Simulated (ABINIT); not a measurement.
# CsI (Pm-3m): G0W0 with ABINIT, start to end

Wanted: ground state, empty states, screening and self-energy for CsI (Pm-3m).

Method: LDA and many-body steps on it, plane waves, in ABINIT 10.8.3.

### Step 1. The structure

It takes space group Pm-3m (No. 221, cubic). Conventional cell: a = 4.567 Å, b = 4.567 Å, c = 4.567 Å, α = 90.00°, β = 90.00°, γ = 90.00°. Nearest to Cs lie 8 I at 3.95 Å. I has 8 Cs at 3.95 Å nearest. Farther neighbours and most contacts between anions are not listed.

The cell and positions come from the Crystallography Open Database and are kept as given unless a step says otherwise. Spin-orbit coupling is left out unless a step names it.

### Step 2. Ground state

This step: ABINIT 10.8.3; DFT, LDA, plane waves, norm-conserving pseudopotentials.

The ground-state density comes first.

Contents of run.abi:

```
acell 3*1.0 Angstrom
rprim 
  4.566700000000 0.000000000000 0.000000000000
  0.000000000000 4.566700000000 0.000000000000
  0.000000000000 0.000000000000 4.566700000000
ntypat 2
znucl 55 53
natom 2
typat 1 2
xred 
  0.000000000000 0.000000000000 0.000000000000
  0.500000000000 0.500000000000 0.500000000000
pp_dirpath "pseudos"
pseudos "Cs.upf, I.upf"
ecut 31
ngkpt 4 4 4
nshiftk 1
shiftk 0 0 0
kptopt 1
chksymbreak 0
nband 13
occopt 1
tolvrs 1e-10
nstep 60
prtwf 0
optforces 0
optstress 0
indata_prefix "in"
outdata_prefix "out"
tmpdata_prefix "tmp"
```

The run is started by

```bash
OMP_NUM_THREADS=1 mpirun -n 4 abinit run.abi > log
```

Numbers of over 12 decimals in the logs are rounded to 6 here.

What it wrote:

```text
.Version 10.8.3 of ABINIT. v10.8.2 released Aug 2026.

 Symmetries : space group Pm -3 m (#221); Bravais cP (primitive cubic)
================================================================================
 Values of the parameters that define the memory need of the present run
     intxc =       0    ionmov =       0      iscf =       7    lmnmax =       8
     lnmax =       8     mgfft =      45  mpssoang =       4    mqgrid =    3001
     natom =       2  nloc_mem =       1    nspden =       1   nspinor =       1
    nsppol =       1      nsym =      48    n1xccc =    2501    ntypat =       2
    occopt =       1   xclevel =       1
-    mband =          13        mffmem =           1         mkmem =           3
       mpw =        5320          nfft =       91125          nkpt =          10
================================================================================
  Rough estimation (10% accuracy) of disk space for files :
================================================================================

--------------------------------------------------------------------------------
------------- Echo of variables that govern the present computation ------------
--------------------------------------------------------------------------------
 -outvars: echo values of preprocessed input variables --------
            acell      1.8897261259E+00  1.8897261259E+00  1.8897261259E+00 Bohr

      chksymbreak           0
             ecut      3.10000000E+01 Hartree
-          fftalg         312

              ixc       -1012
              kpt      0.00000000E+00  0.00000000E+00  0.00000000E+00
                       2.50000000E-01  0.00000000E+00  0.00000000E+00
                       5.00000000E-01  0.00000000E+00  0.00000000E+00
                       2.50000000E-01  2.50000000E-01  0.00000000E+00
                       5.00000000E-01  2.50000000E-01  0.00000000E+00
                       5.00000000E-01  5.00000000E-01  0.00000000E+00
                       2.50000000E-01  2.50000000E-01  2.50000000E-01
                       5.00000000E-01  2.50000000E-01  2.50000000E-01
                       5.00000000E-01  5.00000000E-01  2.50000000E-01
                       5.00000000E-01  5.00000000E-01  5.00000000E-01
         kptrlatt        4    0    0      0    4    0      0    0    4
          kptrlen      3.45192492E+01
P           mkmem           3
            natom           2
            nband          13
            ngfft          45      45      45
             nkpt          10
            nstep          60
             nsym          48
           ntypat           2
              occ      2.000000  2.000000  2.000000  2.000000  2.000000  2.000000
                       2.000000  2.000000  0.000000  0.000000  0.000000  0.000000
                       0.000000
        optforces           0
        optstress           0
            prtwf           0
            rprim      4.5667000000E+00  0.0000000000E+00  0.0000000000E+00
                       0.0000000000E+00  4.5667000000E+00  0.0000000000E+00
[...]
spgroup         221

           tolvrs      1.00000000E-10

             xred      0.0000000000E+00  0.0000000000E+00  0.0000000000E+00
[...]
znucl       55.00000   53.00000

================================================================================

 chkinp: Checking input parameters for consistency.

================================================================================
== DATASET  1 ==================================================================
-   mpi_nproc: 4, omp_nthreads: 1 (-1 if OMP is not activated)

--- !DatasetInfo
iteration_state: {dtset: 1, }
dimensions: {natom: 2, nkpt: 10, mband: 13, nsppol: 1, nspinor: 1, nspden: 1, mpw: 5320, }
cutoff_energies: {ecut:  31.0, pawecutdg:  -1.0, }
electrons: {nelect:   1.60000000E+01, charge:   0.00000000E+00, occopt:   1.00000000E+00, tsmear:   1.00000000E-02, }

 Real(R)+Recip(G) space primitive vectors, cartesian coordinates (Bohr,Bohr^-1):
 R(1)=  8.6298123  0.0000000  0.0000000  G(1)=  0.1158774  0.0000000  0.0000000
 R(2)=  0.0000000  8.6298123  0.0000000  G(2)=  0.0000000  0.1158774  0.0000000
 R(3)=  0.0000000  0.0000000  8.6298123  G(3)=  0.0000000  0.0000000  0.1158774
 Unit cell volume ucvol=  6.4269371E+02 bohr^3
 Angles (23,13,12)=  9.00000000E+01  9.00000000E+01  9.00000000E+01 degrees

 getcut: wavevector=  0.0000  0.0000  0.0000  ngfft=  45  45  45
         ecut(hartree)=     31.000   => boxcut(ratio)=   2.03425

--- Pseudopotential description ------------------------------------------------
- Cs Generated using ONCVPSP code by D. R. Hamann
- 55.00000   9.00000  201201                  znucl, zion, pspdat
12 -1012 3 -1 2328                            pspcod,pspxc,lmax,lloc,mmax
     nproj     2     2     2     2
  pspatm : epsatm=   21.68725381
         --- l  ekb(1:nproj) -->
[...]
pspatm: atomic psp has been read  and splines computed

- I Generated using ONCVPSP code by D. R. Hamann
- 53.00000   7.00000  180309                  znucl, zion, pspdat
12 -1012 2 -1 1182                            pspcod,pspxc,lmax,lloc,mmax
     nproj     2     2     2     0
  pspatm : epsatm=   17.18700033
         --- l  ekb(1:nproj) -->
[...]
2    4.094654    0.714134
 pspatm: atomic psp has been read  and splines computed

   6.21988066E+02                                ecore*ucvol(ha*bohr**3)
--------------------------------------------------------------------------------

_setup2: Arith. and geom. avg. npw (full set) are    5296.047    5296.008

================================================================================

--- !BeginCycle
iteration_state: {dtset: 1, }
solver: {iscf: 7, nstep: 60, nline: 4, wfoptalg: 0, }
tolerances: {tolvrs: 1.00E-10, }

     iter   Etot(hartree)      deltaE(h)  residm     vres2
 ETOT  1  -36.551302965490    -3.655E+01 1.536E-02 6.639E+01
 ETOT  2  -36.567811137688    -1.651E-02 1.413E-03 1.973E+00
 ETOT  3  -36.567904968200    -9.383E-05 6.802E-04 3.553E-01
 ETOT  4  -36.567923930794    -1.896E-05 2.493E-04 6.054E-03
 ETOT  5  -36.567924363243    -4.324E-07 1.382E-04 2.723E-05
 ETOT  6  -36.567924381809    -1.857E-08 6.628E-05 3.921E-07
 ETOT  7  -36.567924383322    -1.513E-09 2.705E-05 4.312E-08
 ETOT  8  -36.567924383469    -1.465E-10 2.088E-05 4.111E-10
 ETOT  9  -36.567924383484    -1.527E-11 5.351E-06 1.646E-10
 ETOT 10  -36.567924383486    -2.103E-12 7.317E-06 4.527E-12

 At SCF step   10       vres2   =  4.53E-12 < tolvrs=  1.00E-10 =>converged.

--- !ResultsGS
iteration_state: {dtset: 1, }
comment   : Summary of ground state results
lattice_vectors:
- [  8.6298123,   0.0000000,   0.0000000, ]
- [  0.0000000,   8.6298123,   0.0000000, ]
- [  0.0000000,   0.0000000,   8.6298123, ]
lattice_lengths: [   8.62981,    8.62981,    8.62981, ]
lattice_angles: [ 90.000,  90.000,  90.000, ] # degrees, (23, 13, 12)
lattice_volume:   6.4269371E+02
convergence: {deltae: -2.103E-12, res2:  4.527E-12, residm:  7.317E-06, diffor:  0.000E+00, }
etotal    :  -3.65679244E+01
entropy   :   0.00000000E+00
fermie    :   4.48929703E-02
cartesian_stress_tensor: null
pressure_GPa: null
xred      :
- [  0.0000E+00,   0.0000E+00,   0.0000E+00, Cs]
- [  5.0000E-01,   5.0000E-01,   5.0000E-01,  I]
cartesian_forces: null
force_length_stats: {min: null, max: null, mean: null, }

 Integrated electronic density in atomic spheres:
 ------------------------------------------------
 Atom  Sphere_radius  Integrated_density
    1        2.00000          4.46365716
    2        2.00000          2.91001893
================================================================================

 ----iterations are completed or convergence reached----

 Mean square residual over all n,k,spin=   77.325E-09; max=  73.166E-07
 reduced coordinates (array xred) for    2 atoms
       0.000000000000      0.000000000000      0.000000000000
       0.500000000000      0.500000000000      0.500000000000
 rms dE/dt=  0.0000E+00; max dE/dt=  0.0000E+00; dE/dt below (all hartree)
    1       0.000000000000      0.000000000000      0.000000000000
    2       0.000000000000      0.000000000000      0.000000000000

 cartesian coordinates (angstrom) at end:
    1      0.000000     0.000000     0.000000
    2      2.283350     2.283350     2.283350
 length scales=  1.889726125908  1.889726125908  1.889726125908 bohr
              =  1.000000000000  1.000000000000  1.000000000000 angstroms
 prteigrs : about to open file out_EIG
 Fermi (or HOMO) energy (hartree) =   0.04489   Average Vxc (hartree)=  -0.30224
 Eigenvalues (hartree) for nkpt=  10  k points:
 kpt#   1, nband= 13, wtk=  0.01563, kpt=  0.0000  0.0000  0.0000 (reduced coord)
  -0.70512   -0.35072   -0.21357   -0.21357   -0.21357    0.04165    0.04165    0.04165
   0.17439    0.19144    0.19144    0.32851    0.32851
 prteigrs : prtvol=0 or 1, do not print more k-points.

--- !EnergyTerms
iteration_state     : {dtset: 1, }
comment             : Components of total free energy in Hartree
kinetic             :  8.32094498318292E+00
hartree             :  4.03842975830660E+00
xc                  : -1.08595250136656E+01
Ewald energy        : -2.72249608835930E+01
psp_core            :  9.67783030749787E-01
local_psp           : -1.72078403199149E+01
non_local_psp       :  5.39724406144811E+00
total_energy        : -3.65679243834861E+01
total_energy_eV     : -9.95063914612867E+02
band_energy         : -3.29455891553806E+00

== END DATASET(S) ==============================================================
================================================================================

 -outvars: echo values of variables after computation  --------
           etotal     -3.6567924383E+01
            nband          13
             nkpt          10
          spgroup         221
 [... the other variables as echoed above ...]

 Calculation completed.
```

It took 16 s on 4 MPI ranks of Arm Neoverse N1, shared host; peak memory 0.31 GiB; 62 s of CPU time.

Numbers from this step:

```
total energy               : -995.0639 eV
gap                        : 3.524 eV
k of the valence top       : 0.5, 0.5, 0
k of the conduction bottom : 0, 0, 0
least direct gap           : 3.612 eV
```

The gap is indirect, with the least direct gap 0.09 eV higher.

### Step 3. Bands along the symmetry lines

The cheap functional maps the bands first; the places of the edges decide which points the dearer methods must see.

Contents of run.abi:

```
acell 3*1.0 Angstrom
rprim 
  4.566700000000 0.000000000000 0.000000000000
  0.000000000000 4.566700000000 0.000000000000
  0.000000000000 0.000000000000 4.566700000000
ntypat 2
znucl 55 53
natom 2
typat 1 2
xred 
  0.000000000000 0.000000000000 0.000000000000
  0.500000000000 0.500000000000 0.500000000000
pp_dirpath "pseudos"
pseudos "Cs.upf, I.upf"
ecut 31
iscf -2
irdden 1
kptopt 0
nkpt 50
kpt 
  0.00000000 0.00000000 0.00000000
  0.00000000 0.06250000 0.00000000
  0.00000000 0.12500000 0.00000000
  0.00000000 0.18750000 0.00000000
  0.00000000 0.25000000 0.00000000
  0.00000000 0.31250000 0.00000000
  0.00000000 0.37500000 0.00000000
  0.00000000 0.43750000 0.00000000
  0.00000000 0.50000000 0.00000000
  0.06250000 0.50000000 0.00000000
  0.12500000 0.50000000 0.00000000
  0.18750000 0.50000000 0.00000000
  0.25000000 0.50000000 0.00000000
  0.31250000 0.50000000 0.00000000
  0.37500000 0.50000000 0.00000000
  0.43750000 0.50000000 0.00000000
  0.50000000 0.50000000 0.00000000
  0.43750000 0.43750000 0.00000000
  0.37500000 0.37500000 0.00000000
  0.31250000 0.31250000 0.00000000
  0.25000000 0.25000000 0.00000000
  0.18750000 0.18750000 0.00000000
  0.12500000 0.12500000 0.00000000
  0.06250000 0.06250000 0.00000000
  0.00000000 0.00000000 0.00000000
  0.06250000 0.06250000 0.06250000
  0.12500000 0.12500000 0.12500000
  0.18750000 0.18750000 0.18750000
  0.25000000 0.25000000 0.25000000
  0.31250000 0.31250000 0.31250000
  0.37500000 0.37500000 0.37500000
  0.43750000 0.43750000 0.43750000
  0.50000000 0.50000000 0.50000000
  0.43750000 0.50000000 0.43750000
  0.37500000 0.50000000 0.37500000
  0.31250000 0.50000000 0.31250000
  0.25000000 0.50000000 0.25000000
  0.18750000 0.50000000 0.18750000
  0.12500000 0.50000000 0.12500000
  0.06250000 0.50000000 0.06250000
  0.00000000 0.50000000 0.00000000
  0.50000000 0.50000000 0.50000000
  0.50000000 0.50000000 0.43750000
  0.50000000 0.50000000 0.37500000
  0.50000000 0.50000000 0.31250000
  0.50000000 0.50000000 0.25000000
  0.50000000 0.50000000 0.18750000
  0.50000000 0.50000000 0.12500000
  0.50000000 0.50000000 0.06250000
  0.50000000 0.50000000 0.00000000
istwfk *1
nband 15
nbdbuf 2
tolwfr 1e-08
nstep 40
prtwf 0
prtvol 0
indata_prefix "in"
outdata_prefix "out"
tmpdata_prefix "tmp"
```

What it wrote:

```text
.Version 10.8.3 of ABINIT. v10.8.2 released Aug 2026.

 Symmetries : space group Pm -3 m (#221); Bravais cP (primitive cubic)
[... echo of the input left out ...]
== DATASET  1 ==================================================================
-   mpi_nproc: 4, omp_nthreads: 1 (-1 if OMP is not activated)

--- !DatasetInfo
iteration_state: {dtset: 1, }
dimensions: {natom: 2, nkpt: 50, mband: 15, nsppol: 1, nspinor: 1, nspden: 1, mpw: 5400, }
cutoff_energies: {ecut:  31.0, pawecutdg:  -1.0, }
electrons: {nelect:   1.60000000E+01, charge:   0.00000000E+00, occopt:   1.00000000E+00, tsmear:   1.00000000E-02, }

 Real(R)+Recip(G) space primitive vectors, cartesian coordinates (Bohr,Bohr^-1):
 R(1)=  8.6298123  0.0000000  0.0000000  G(1)=  0.1158774  0.0000000  0.0000000
 R(2)=  0.0000000  8.6298123  0.0000000  G(2)=  0.0000000  0.1158774  0.0000000
 R(3)=  0.0000000  0.0000000  8.6298123  G(3)=  0.0000000  0.0000000  0.1158774
 Unit cell volume ucvol=  6.4269371E+02 bohr^3
 Angles (23,13,12)=  9.00000000E+01  9.00000000E+01  9.00000000E+01 degrees

 getcut: wavevector=  0.0000  0.0000  0.0000  ngfft=  45  45  45
         ecut(hartree)=     31.000   => boxcut(ratio)=   2.03425

--- Pseudopotential description ------------------------------------------------
- Cs Generated using ONCVPSP code by D. R. Hamann
- 55.00000   9.00000  201201                  znucl, zion, pspdat
12 -1012 3 -1 2328                            pspcod,pspxc,lmax,lloc,mmax
     nproj     2     2     2     2
  pspatm : epsatm=   21.68725381
         --- l  ekb(1:nproj) -->
             0    6.247599    0.778427
             1    6.343167    0.797067
             2    3.778962    0.917083
[...]
pspatm: atomic psp has been read  and splines computed

- I Generated using ONCVPSP code by D. R. Hamann
- 53.00000   7.00000  180309                  znucl, zion, pspdat
12 -1012 2 -1 1182                            pspcod,pspxc,lmax,lloc,mmax
     nproj     2     2     2     0
  pspatm : epsatm=   17.18700033
         --- l  ekb(1:nproj) -->
[...]
pspatm: atomic psp has been read  and splines computed

--------------------------------------------------------------------------------

================================================================================
 prteigrs : about to open file out_EIG
 Non-SCF case, kpt    1 (  0.00000  0.00000  0.00000), residuals and eigenvalues=
  7.41E-09  7.78E-09  3.68E-09  5.34E-09  4.90E-09  3.58E-09  5.44E-09  8.18E-09
  5.53E-09  3.30E-09  9.59E-09  8.47E-09  9.68E-09  2.54E-08  2.38E-06
 -7.0512E-01 -3.5072E-01 -2.1357E-01 -2.1357E-01 -2.1357E-01  4.1655E-02
  4.1655E-02  4.1655E-02  1.7439E-01  1.9144E-01  1.9144E-01  3.2851E-01
[...]
Non-SCF case, kpt    2 (  0.00000  0.06250  0.00000), residuals and eigenvalues=
  9.01E-09  8.62E-09  8.49E-09  2.23E-09  7.77E-09  8.88E-09  7.24E-09  8.80E-09
[...]
9.92E-09  8.27E-09  4.15E-09  4.05E-09  8.19E-09  8.80E-09  7.61E-09  7.28E-09
  7.53E-09  4.63E-09  5.06E-09  8.04E-09  7.55E-09  9.18E-09  3.04E-08
[...]
Non-SCF case, kpt   49 (  0.50000  0.50000  0.06250), residuals and eigenvalues=
[...]
Non-SCF case, kpt   50 (  0.50000  0.50000  0.00000), residuals and eigenvalues=
[...]
-7.0335E-01 -3.4451E-01 -2.2774E-01 -2.2774E-01 -2.0957E-01  1.2860E-02
  1.2860E-02  4.4893E-02  1.9197E-01  2.1882E-01  2.6505E-01  2.6505E-01
[...]
--- !ResultsGS
iteration_state: {dtset: 1, }
comment   : Summary of ground state results
lattice_vectors:
- [  8.6298123,   0.0000000,   0.0000000, ]
- [  0.0000000,   8.6298123,   0.0000000, ]
- [  0.0000000,   0.0000000,   8.6298123, ]
lattice_lengths: [   8.62981,    8.62981,    8.62981, ]
lattice_angles: [ 90.000,  90.000,  90.000, ] # degrees, (23, 13, 12)
lattice_volume:   6.4269371E+02
convergence: {deltae:  0.000E+00, res2:  0.000E+00, residm:  9.965E-09, diffor:  0.000E+00, }
etotal    :  -3.65679244E+01
entropy   :   0.00000000E+00
fermie    :   4.48929703E-02
cartesian_stress_tensor: null
pressure_GPa: null
xred      :
- [  0.0000E+00,   0.0000E+00,   0.0000E+00, Cs]
- [  5.0000E-01,   5.0000E-01,   5.0000E-01,  I]
cartesian_forces: null
force_length_stats: {min: null, max: null, mean: null, }

 Integrated electronic density in atomic spheres:
 ------------------------------------------------
 Atom  Sphere_radius  Integrated_density
[...]
================================================================================

 ----iterations are completed or convergence reached----

 Mean square residual over all n,k,spin=   71.830E-10; max=  99.650E-10
 reduced coordinates (array xred) for    2 atoms
       0.000000000000      0.000000000000      0.000000000000
       0.500000000000      0.500000000000      0.500000000000

 cartesian coordinates (angstrom) at end:
    1      0.000000     0.000000     0.000000
    2      2.283350     2.283350     2.283350
 length scales=  1.889726125908  1.889726125908  1.889726125908 bohr
              =  1.000000000000  1.000000000000  1.000000000000 angstroms
 prteigrs : about to open file out_EIG
 Eigenvalues (hartree) for nkpt=  50  k points:
 kpt#   1, nband= 15, wtk=  1.00000, kpt=  0.0000  0.0000  0.0000 (reduced coord)
[...]
kpt#   2, nband= 15, wtk=  1.00000, kpt=  0.0000  0.0625  0.0000 (reduced coord)
[...]
kpt#   3, nband= 15, wtk=  1.00000, kpt=  0.0000  0.1250  0.0000 (reduced coord)
[...]
kpt#  49, nband= 15, wtk=  1.00000, kpt=  0.5000  0.5000  0.0625 (reduced coord)
  -0.70332   -0.34437   -0.22758   -0.22758   -0.21013    0.01218    0.01218    0.04228
   0.19475    0.22325    0.26572    0.26572    0.38597    0.38598    0.39419
 kpt#  50, nband= 15, wtk=  1.00000, kpt=  0.5000  0.5000  0.0000 (reduced coord)
  -0.70335   -0.34451   -0.22774   -0.22774   -0.20957    0.01286    0.01286    0.04489
   0.19197    0.21882    0.26505    0.26505    0.38700    0.38729    0.39435

== END DATASET(S) ==============================================================
================================================================================

 -outvars: echo values of variables after computation  --------
            nband          15
             nkpt          50
          spgroup         221
 [... the other variables as echoed above ...]

 Calculation completed.
```

The job ended after 41 s (4 MPI ranks; peak memory 0.32 GiB).

This step gave:

| Item | Value |
| --- | --- |
| gap | 3.524 eV |
| k of the valence top | 0.5, 0.5, 0 |
| k of the conduction bottom | 0, 0, 0 |
| least direct gap | 3.612 eV |

The gap is 3.524 eV, as in the run before at this level.

The electronic bands at the labelled points (eV, zero at the top of the highest filled band; v1 is the highest filled band, c1 the lowest empty one):

```tsv
point	v4	v3	v2	v1	c1	c2	c3	c4
Γ	-7.03	-0.09	-0.09	-0.09	3.52	3.99	3.99	7.72
halfway	-7.00	-0.98	-0.17	-0.17	4.35	4.70	5.24	7.57
X	-6.97	-1.62	-0.25	-0.25	5.01	6.23	6.50	6.58
halfway	-6.95	-1.25	-0.60	-0.13	4.73	5.33	6.67	6.70
M	-6.92	-0.87	-0.87	0.00	4.00	4.73	5.99	5.99
halfway	-6.97	-0.99	-0.56	-0.15	4.80	4.99	5.89	6.65
Γ	-7.03	-0.09	-0.09	-0.09	3.52	3.99	3.99	7.72
halfway	-7.10	-0.75	-0.71	-0.71	5.79	5.79	5.93	6.12
R	-7.30	-1.34	-1.34	-1.34	6.96	6.96	6.96	7.75
halfway	-7.14	-1.16	-0.86	-0.49	5.29	5.67	5.77	7.22
X	-6.97	-1.62	-0.25	-0.25	5.01	6.23	6.50	6.58
jump to R	-7.30	-1.34	-1.34	-1.34	6.96	6.96	6.96	7.75
halfway	-7.12	-1.11	-1.11	-0.77	5.13	6.22	6.29	6.29
M	-6.92	-0.87	-0.87	0.00	4.00	4.73	5.99	5.99
```

[end of part 1 of 2]

[Paths, hosts, dates, memory and timing lines, banners, echoed tables and standing remarks are left out of the program output.]

[Logs are printed without paths, hosts, clocks, repeated set-up lines and the standing remarks that a program may print on its own settings, such as how far it seeks lower states.]

[Runs of the session that timed out or met a known fault of the program may be left out.]

[Hosts, paths, dates, database ids (printed as entryN), source tags and the programs' standing remarks are cut or masked in the printed files.]

[G0W0 gaps are taken among the corrected bands and points alone; a level outside them can change the order at an edge.]

[Where the unnamed code stands beside ABINIT at settings called matched, ABINIT's density can come from a denser mesh and the files from another edition; pairs whose starting gaps differed by over 0.03 eV were left out, so agreement reads better than it is.]
